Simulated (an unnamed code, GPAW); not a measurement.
# MoSe2 (model structure): accuracy against cost in an optics calculation

Aim: the cheapest settings that give the static response of MoSe2 (model structure) within 1 % of the best run. The cell is first relaxed with the unnamed code.

Method: DFT, PBE, plane-wave PAW (GPAW data sets), scalar-relativistic, RPA, optical limit, in GPAW 26.7.0.

## (1) The starting structure

The cell holds 3 atoms: 1 Mo and 2 Se. Its edges and angles: a = 3.394 Å, b = 3.394 Å, c = 30.419 Å, α = 90.0°, β = 90.0°, γ = 60.0°. All S replaced by Se in a single layer of MoS2. Vacuum lies along c. The height across the vacuum is the one that the program set for its solve, not the one typed.

## (2) Relaxation

Spectra hang on bond lengths, so the cell is first brought to its minimum.

The input, input.yaml:

```yaml
crystal:
  lattice:
    - [3.3943956057, 0.0, 0.0]
    - [1.6971978029, 2.939632825, 0.0]
    - [0.0, 0.0, 19.08115]
  atoms:
    - { symbol: Mo, position: [0.6666666667, 0.6666666667, 0.5001731] }
    - { symbol: Se, position: [0.0, 0.0, 0.41327313] }
    - { symbol: Se, position: [0.0, 0.0, 0.58672687] }
  periodic: [true, true, false]
kpoints:
  mp_grid: { grid: [8, 8, 1] }
scf:
  occupations: { method: fermi_dirac, width: 0.05 }
hamiltonian:
  xc: pbe
output:
  forces: true
  stress: true
relax:
  f_tol: 0.02
  max_steps: 50
  cell: {}
```

Launch:

```sh
> dft run input.yaml --threads 1 --pin off --max-ram 5120MiB --backend cpu --events-out ev --progress --plain --runs-dir out
```

Numbers of over 12 decimals in the logs are rounded to 6 here.

The log of the run:

```text
[...]
cell:  # Å, volume = 290.3554 Å³
    - [3.319895, -2.823384855621728e-11, 0]
    - [1.659948, 2.875113, 0]
    - [0, 0, 30.419393662002]
  atoms:
    - { symbol: Mo, position: [0.666667, 0.666667, 0.313671] }
    - { symbol: Se, position: [2.442698103742808e-17, 2.491626450074972e-17, 0.258808] }
    - { symbol: Se, position: [2.4957685500584618e-17, 2.4385560037593187e-17, 0.368534] }
[key lines of the parts left out:]
SCF converged after 8 iterations
Free energy (F): -15896.226448 eV
Fermi energy:    -4.585996 eV
P = ½ c Tr σ = 0.0009 N/m
```

Elapsed: 35 s, on 1 thread of Arm Neoverse V2, shared host; peak memory 0.45 GiB.

The relaxation ends with a largest force component of 3.3e-4 eV/Å.

## (3) Ground state

First the ground state: is it a metal or has it a gap?

The cell differs from the one that the last finished run ended in (c 30.419 → 19.081 Å).

The input, gs.py:

```python
from ase import Atoms
from ase.dft.bandgap import bandgap
from gpaw import GPAW, PW, FermiDirac

atoms = Atoms(['Mo', 'Se', 'Se'],
              cell=[[3.319895050432, 0.000000000000, 0.000000000000],
                    [1.659947525216, 2.875113451572, 0.000000000000],
                    [0.000000000000, 0.000000000000, 19.081150000000]],
              scaled_positions=[[0.666666666667, 0.666666666667, 0.500000000000],
                                [0.000000000000, 0.000000000000, 0.412536700700],
                                [0.000000000000, 0.000000000000, 0.587463299300]],
              pbc=[True, True, False])
atoms.calc = GPAW(mode=PW(500), xc='PBE', kpts={'size': (8, 8, 1), 'gamma': True},
                  occupations=FermiDirac(0.05), maxiter=150, txt='gs.txt')
print('energy (eV)', atoms.get_potential_energy())
print('Fermi level (eV)', atoms.calc.get_fermi_level())
print('valence electrons', atoms.calc.get_number_of_electrons())
print('gap (eV)', bandgap(atoms.calc, output=None)[0])
print('direct gap (eV)', bandgap(atoms.calc, direct=True, output=None)[0])
atoms.calc.write('gs.gpw')
```

Launch:

```sh
> OMP_NUM_THREADS=1 python gs.py
```

The log of the run:

```text
__  _  _
 | _ |_)|_||  |
 |__||  | ||/\| - 26.7.0

Versions:
  Python: 3.12.14
  ASE:    3.29.0
  Numpy:  2.5.5
  Scipy:  1.18.1
  Libxc:  7.0.0

Input parameters:
  mode=PW(ecut=500.0),
  kpts=MonkhorstPack(size=(8, 8, 1), gamma=True),
  maxiter=150,
  occupations=Occupations(name='fermi-dirac', width=0.05, fixmagmom=False),
  xc=XC(name='PBE')

Diagonalizing LCAO Hamiltonian
Converting LCAO to pw mode

       Se
[...]
|          6 |        -6.266 |     2.000 |
[...]
|         18 |         4.102 |     0.000 |
|         19 |         4.571 |     0.000 |

Gap: 1.674 eV
Transition (v -> c):
  (s=0, k=4, n=12, [0.38, -0.25, 0.00]) -> (s=0, k=4, n=13, [0.38, -0.25, 0.00])
No difference between direct/indirect transitions
vacuum-level: 4.406  # V

--- standard output ---
energy (eV) -20.293941
Fermi level (eV) -0.200803
valence electrons 26.0
gap (eV) 1.674249
direct gap (eV) 1.674249
[key lines of the parts left out:]
Converged in 11 steps
Free energy:     -20.293941
dipole moment: (-33.869751, -19.554710, 0.000143)  # |e|*Ang
```

There is a gap, 1.67 eV on this mesh (points off the mesh can give less), so no carriers' term is needed.

## (4) Bands for the response

At the fixed density, many empty bands are solved on the mesh of the response, since the spectrum sums over them.

The input, nscf.py:

```python
from ase.dft.bandgap import bandgap
from gpaw import GPAW, FermiDirac

calc = GPAW('gs.gpw').fixed_density(kpts={'size': (20, 20, 1), 'gamma': True}, nbands=60, convergence={'bands': 54},
                                    occupations=FermiDirac(0.001), txt='nscf.txt')
print('gap (eV)', bandgap(calc, output=None)[0])
print('direct gap (eV)', bandgap(calc, direct=True, output=None)[0])
print('top band over the Fermi level (eV)', min(calc.get_eigenvalues(kpt=k)[53] for k in range(len(calc.get_ibz_k_points()))) - calc.get_fermi_level())
calc.write('full.gpw', mode='all')
```

Launch:

```sh
> OMP_NUM_THREADS=1 python nscf.py
```

The log of the run:

```text
Diagonalizing LCAO Hamiltonian
Converting LCAO to pw mode
convergence criteria:
- Maximum integral of absolute [eigenst]ate change: 4e-08 eV^2 / valence electron
maximum number of iterations: 150

SCF iterations
|iter     |      energy | eigst |  dens |
|iter:   1||             | +3.58 |       |
|iter:   2||             | +2.23 |       |
|iter:   3||             | +1.24 |       |
[...]
|iter:  13||             | -6.75 |       |
|iter:  14||             | -7.26 |       |
|iter:  15||             | -7.72c|       |
SCF steps: 15
  __  _  _
 | _ |_)|_||  |
 |__||  | ||/\| - 26.7.0

Versions:
  Python: 3.12.14
  ASE:    3.29.0
  Numpy:  2.5.5
  Scipy:  1.18.1
  Libxc:  7.0.0

Input parameters:
  mode=PW(ecut=500.0),
  convergence={'bands': 54},
  gpts=array([ 18,  18, 100]),
  kpts=MonkhorstPack(size=(20, 20, 1), gamma=True),
  maxiter=150,
  nbands=60,
  occupations=Occupations(name='fermi-dirac', width=0.001, fixmagmom=False),
  parallel={},
  xc=XC(name='PBE')

--- standard output ---
gap (eV) 1.480383
direct gap (eV) 1.480383
top band over the Fermi level (eV) 20.050824
```

## (5) Dielectric function, RPA

Transitions between filled and empty bands, summed over the zone, give the optical response, so mesh, band count and broadening shape it.

The induced potential is part of this response.

The input, df.py:

```python
from gpaw.response.df import DielectricFunction

df = DielectricFunction('full.gpw', frequencies={'type': 'nonlinear', 'domega0': 0.03, 'omega2': 8},
                        ecut=60,
                        eta=0.15,
                        nbands=54,
                        truncation='2D',
                        txt='df.txt')
for direction in ['x']:
    df.get_polarizability(xc='RPA', direction=direction, filename=f'df_{direction}.csv')
```

Launch:

```sh
> OMP_NUM_THREADS=1 python df.py
```

The log of the run:

```text
Using integrator: PointIntegrator
NonLinearFrequencyDescriptor(from 0.000 to 84.484 eV, 525 points)
Nonperiodic BCs:  [False False  True]
Using integrator: PointIntegrator
NonLinearFrequencyDescriptor(from 0.000 to 84.484 eV, 525 points)
Nonperiodic BCs:  [False False  True]

Calculating chi0 body with:
    Ground state adapter containing:
    Number of spins: 1
    Number of kpoints: 400
    Number of irreducible kpoints: 44
    Number of completely occupied states: 13
    Number of partially occupied states: 13

    Linear response parametrization:
    q_c: [0.0, 0.0, 0.0]
[...]
Calculating chi0 optical extensions with:
    Ground state adapter containing:
    Number of spins: 1
    Number of kpoints: 400
    Number of irreducible kpoints: 44
    Number of completely occupied states: 13
    Number of partially occupied states: 13

    Linear response parametrization:
    Number of frequency points: 525
    Planewave cutoff: 60.0
    Number of bands: 54
    Number of planewaves: 193
    Broadening (eta): 0.15
Integrating chi0 head and wings.

Symmetries of q_c:
    Direct symmetries (Uq -> q): 12
    Indirect symmetries (TUq -> q): 12
In total 24 allowed symmetries.

44 groups of equivalent kpoints. 89.0% reduction.

Integral kind: spectral function wings
```

The absorbance of the free sheet, E ∥ x has structure finer than the step of the table below, so its rows give means over 0.25 eV, whole bins alone (the curve runs from 0 to 15.0 eV). Peaks (eV: height): 3.058: 17.9, 3.850: 17.0, 5.765: 14.5, 9.820: 12.9.

Values under the direct gap are tails of Lorentzian lines. The absorbance of the free sheet, E ∥ x by photon energy; means over each step:

photon energy (eV), absorbance of the free sheet, E ∥ x (%) and a bar:
```
     0.25        0.0 
     0.50        0.0 
     0.75        0.1 
     1.00        0.3 
     1.25        0.7 #
     1.50        2.0 ###
     1.75        3.3 ######
     2.00        5.1 #########
     2.25        9.5 ################
     2.50       14.4 ########################
     2.75       13.7 #######################
     3.00       17.0 #############################
     3.25       17.7 ##############################
     3.50       15.7 ###########################
     3.75       15.7 ###########################
     4.00       15.4 ##########################
     4.25       13.6 #######################
     4.50       13.1 ######################
     4.75       12.4 #####################
     5.00       11.8 ####################
     5.25       12.0 ####################
     5.50       12.7 ######################
     5.75       14.3 ########################
     6.00       12.5 #####################
     6.25        9.5 ################
     6.50        7.7 #############
     6.75        7.4 ############
     7.00        7.4 #############
     7.25        6.4 ###########
     7.50        5.4 #########
     7.75        6.4 ###########
     8.00        6.9 ############
     8.25        6.5 ###########
     8.50        6.9 ############
     8.75        7.2 ############
     9.00        7.6 #############
     9.25        9.4 ################
     9.50       11.3 ###################
     9.75       12.5 #####################
    10.00       12.0 ####################
    10.25       11.1 ###################
    10.50       11.5 ###################
    10.75       11.4 ###################
    11.00       10.9 ###################
    11.25       11.7 ####################
    11.50        9.6 ################
    11.75        8.3 ##############
    12.00        8.8 ###############
    12.25        8.5 ##############
    12.50        8.2 ##############
    12.75        8.5 ##############
    13.00        7.6 #############
    13.25        7.0 ############
    13.50        6.8 ############
    13.75        6.8 ############
    14.00        6.7 ###########
    14.25        6.1 ##########
    14.50        6.0 ##########
    14.75        6.2 ##########
```

## (6) K-mesh of the sum at mesh points

A plain sum over mesh points converges slowly, because sharp features of the joint density of states are sampled at few places.

df.py is that of step 5.

Each run of this series follows a band step on its own mesh, and only the first axis is run.

```tsv
k-mesh of the sum at mesh points	static polarisability along x (Å)	against the last (%)	curve against the last (%)
8×8×1	7.228	+0.53	12.5
10×10×1	7.17	-0.28	6.9
14×14×1	7.19	+0.01	5.5
20×20×1	7.19	+0.00	0.0
```

The curve's departure is the area between Im ε of a run and of the last, over the area under the last, as far as both reach.

The absorbance of the free sheet has structure finer than the step of the table below, so its rows give means over 0.25 eV, whole bins alone (the curve runs from 0 to 15.0 eV). Peaks (eV: height): 8×8×1 2.978: 19.0, 3.850: 21.2, 5.715: 14.7, 7.788: 8.53, 9.752: 16.4, 10.955: 13.1; 14×14×1 3.098: 18.8, 5.765: 14.3, 9.752: 13.0; 20×20×1 3.058: 17.9, 3.850: 17.0, 5.765: 14.5, 9.820: 12.9.

The runs together. Table of absorbance of the free sheet by photon energy; means over each step:

```tsv
photon energy (eV)	8×8×1 (%)	14×14×1 (%)	20×20×1 (%)
0.25	0.0113	0.0112	0.0112
0.50	0.0457	0.0455	0.0455
0.75	0.117	0.117	0.117
1.00	0.263	0.270	0.270
1.25	0.626	0.707	0.710
1.50	2.09	2.08	2.01
1.75	4.22	3.22	3.33
2.00	3.95	5.10	5.05
2.25	9.72	9.48	9.49
2.50	14.2	14.5	14.4
2.75	15.6	13.6	13.7
3.00	18.0	17.1	17.0
3.25	14.4	17.2	17.7
3.50	13.0	16.8	15.7
3.75	17.8	14.9	15.7
4.00	18.1	14.8	15.4
4.25	13.1	15.1	13.6
4.50	12.0	12.1	13.1
4.75	11.1	12.5	12.4
5.00	12.9	12.0	11.8
5.25	11.7	11.6	12.0
5.50	12.4	13.1	12.7
5.75	14.3	14.1	14.3
6.00	12.8	12.7	12.5
6.25	10.3	9.36	9.51
6.50	7.53	7.42	7.71
6.75	6.99	7.92	7.35
7.00	5.97	7.34	7.42
7.25	6.39	6.04	6.43
7.50	6.38	5.48	5.40
7.75	7.97	6.47	6.40
8.00	7.13	7.25	6.94
8.25	6.58	6.33	6.52
8.50	5.60	6.34	6.87
8.75	5.97	7.59	7.23
9.00	7.25	8.46	7.63
9.25	8.51	8.40	9.38
9.50	11.9	11.3	11.3
9.75	15.6	12.8	12.5
10.00	11.7	11.8	12.0
10.25	10.00	11.5	11.1
10.50	9.65	11.2	11.5
10.75	10.8	11.0	11.4
11.00	12.6	11.9	10.9
11.25	10.9	10.9	11.7
11.50	10.3	9.15	9.62
11.75	9.17	9.09	8.30
12.00	8.84	9.01	8.83
12.25	9.18	8.73	8.54
12.50	8.86	8.26	8.24
12.75	8.22	7.91	8.55
13.00	6.88	7.26	7.65
13.25	6.27	7.31	6.96
13.50	7.08	6.86	6.79
13.75	6.54	6.99	6.81
14.00	5.81	6.88	6.67
14.25	6.23	6.18	6.13
14.50	6.33	5.72	6.04
14.75	6.26	6.03	6.17
```

Even the cheapest run, 8×8×1, lies within 1 % of the last. The curve still moves by 6 % between the last two runs.

## (7) Number of bands

Each empty band adds transitions at higher energy and a little to the static response.

df.py, as its differences from that of step 6:

```diff
@@ -5,3 +5,3 @@
                         eta=0.15,
-                        nbands=54,
+                        nbands=16,
                         truncation='2D',
```

The other runs of the series differ from it in this setting alone.

```tsv
number of bands	static polarisability along x (Å)	against the last (%)	main peak (eV)
16 bands	6.07	-15.57	3.07
19 bands	6.612	-8.04	3.07
25 bands	7.038	-2.11	3.07
38 bands	7.164	-0.35	3.07
54 bands	7.19	+0.00	3.07
```

The absorbance of the free sheet has structure finer than the step of the table below, so its rows give means over 0.25 eV, whole bins alone (the curve runs from 0 to 5.77 eV). Peaks (eV: height): 16 bands 3.058: 18.2, 3.850: 16.7; 25 bands 3.058: 17.9, 3.850: 17.0; 54 bands 3.058: 17.9, 3.850: 17.0.

The runs together. Table of absorbance of the free sheet by photon energy; means over each step:

```tsv
photon energy (eV)	16 bands (%)	25 bands (%)	54 bands (%)
0.25	0.0107	0.0111	0.0112
0.50	0.0433	0.0450	0.0455
0.75	0.112	0.116	0.117
1.00	0.257	0.266	0.270
1.25	0.672	0.698	0.710
1.50	1.89	1.97	2.01
1.75	3.16	3.28	3.33
2.00	4.81	4.97	5.05
2.25	9.11	9.34	9.49
2.50	14.3	14.4	14.4
2.75	13.7	13.6	13.7
3.00	17.1	17.0	17.0
3.25	17.7	17.7	17.7
3.50	15.7	15.7	15.7
3.75	15.6	15.7	15.7
4.00	14.5	15.4	15.4
4.25	12.1	13.6	13.6
4.50	11.6	13.1	13.1
4.75	10.8	12.4	12.4
5.00	10.1	11.8	11.8
5.25	10.2	12.0	12.0
5.50	11.0	12.8	12.7
```

From 38 bands on, the result stays within 1 % of the last run.

## (8) Local-field cutoff

This series holds local fields. The dielectric matrix grows with this cutoff, and its cost grows faster.

df.py, as its differences from that of step 7:

```diff
@@ -3,5 +3,5 @@
 df = DielectricFunction('full.gpw', frequencies={'type': 'nonlinear', 'domega0': 0.03, 'omega2': 8},
-                        ecut=60,
+                        ecut=10,
                         eta=0.15,
-                        nbands=16,
+                        nbands=54,
                         truncation='2D',
```

The other runs of the series differ from it in this setting alone.

```tsv
local-field cutoff	static polarisability along x (Å)	against the last (%)	main peak (eV)	curve against the last (%)
10 eV	7.673	+11.86	3.87	14.2
20 eV	7.574	+10.41	3.31	8.9
40 eV	7.242	+5.58	3.32	5.5
60 eV	7.19	+4.81	3.07	4.0
100 eV	6.946	+1.26	3.08	1.4
150 eV	6.859	+0.00	3.10	0.0
```

The absorbance of the free sheet has structure finer than the step of the table below, so its rows give means over 0.5 eV, whole bins alone (the curve runs from 0 to 15.0 eV). Peaks (eV: height): 10 eV 2.43: 15.0, 3.34: 16.8, 3.85: 17.4, 9.75: 15.0; 60 eV 3.06: 17.9, 3.85: 17.0, 5.77: 14.5, 9.82: 12.9; 150 eV 3.10: 18.1, 3.85: 16.4, 5.82: 14.7, 9.82: 13.0.

The runs together. Table of absorbance of the free sheet by photon energy; means over each step:

```tsv
photon energy (eV)	10 eV (%)	60 eV (%)	150 eV (%)
0.5	0.0572	0.0500	0.0456
1.0	0.357	0.300	0.271
1.5	2.50	2.01	1.80
2.0	6.70	5.35	4.63
2.5	13.6	13.4	12.4
3.0	15.5	16.4	16.1
3.5	15.4	16.0	15.8
4.0	15.8	15.2	14.8
4.5	14.4	13.1	12.7
5.0	13.5	11.9	11.7
5.5	14.3	12.9	12.7
6.0	12.0	12.4	12.8
6.5	7.84	7.90	8.27
7.0	7.10	7.26	7.72
7.5	5.63	5.71	5.95
8.0	7.03	6.80	6.91
8.5	7.39	6.87	6.98
9.0	8.94	7.78	7.88
9.5	13.5	11.2	11.3
10.0	14.0	12.0	12.1
10.5	13.6	11.5	11.5
11.0	13.1	11.2	11.2
11.5	11.0	9.80	9.90
12.0	10.1	8.67	8.72
12.5	9.47	8.38	8.46
13.0	8.68	7.69	7.79
13.5	8.02	6.82	6.89
14.0	7.65	6.58	6.65
14.5	7.39	6.06	6.12
```

The last two runs still differ by 1.3 %, so the local-field cutoff isn't converged to 1 % within this series. The whole curve is within 5 % from 60 eV on.

## (9) Results

```yaml
k_mesh_of_the_sum_at_mesh_points: 8×8×1 (7.228 Å)
number_of_bands: 38 bands (7.164 Å)
local_field_cutoff: not converged (6.859 Å)
```

Settings that hold the static response within 1 %: number of bands: 38 bands; k-mesh of the sum at mesh points: 8×8×1. Not converged here: local-field cutoff. The static response is most sensitive to the number of bands, where the cheapest run is off by 15.6 %. For the whole curve within 5 %: local-field cutoff: 60 eV. Converging each setting alone doesn't prove that they hold together. Convergence concerns the numerics only. Excitons and phonon-assisted transitions are missing; PBE gaps are as a rule too small, which pulls the onset down and the polarisability up. The sum runs over mesh points, so small or evenly spaced maxima can still be ripples of the mesh. GPAW gives the polarisability directly, with the Coulomb interaction cut off across the sheet. The mesh misses the corner K of the hexagonal zone, so gaps read from it can be too wide where band edges lie there. In this version of GPAW the matrix elements of the optical limit are incomplete, which can lower ε − 1 by up to a tenth where first-row anions or d states rule, and shift it by more in d metals.

[Machine, clock and banner lines and Python warnings are left out of the logs.]

[Logs are printed without paths, hosts, clocks, repeated set-up lines and the standing remarks that a program may print on its own settings, such as how far it seeks lower states.]

[Hosts, paths, dates, database ids (printed as entryN), source tags and the programs' standing remarks are cut or masked in the printed files.]
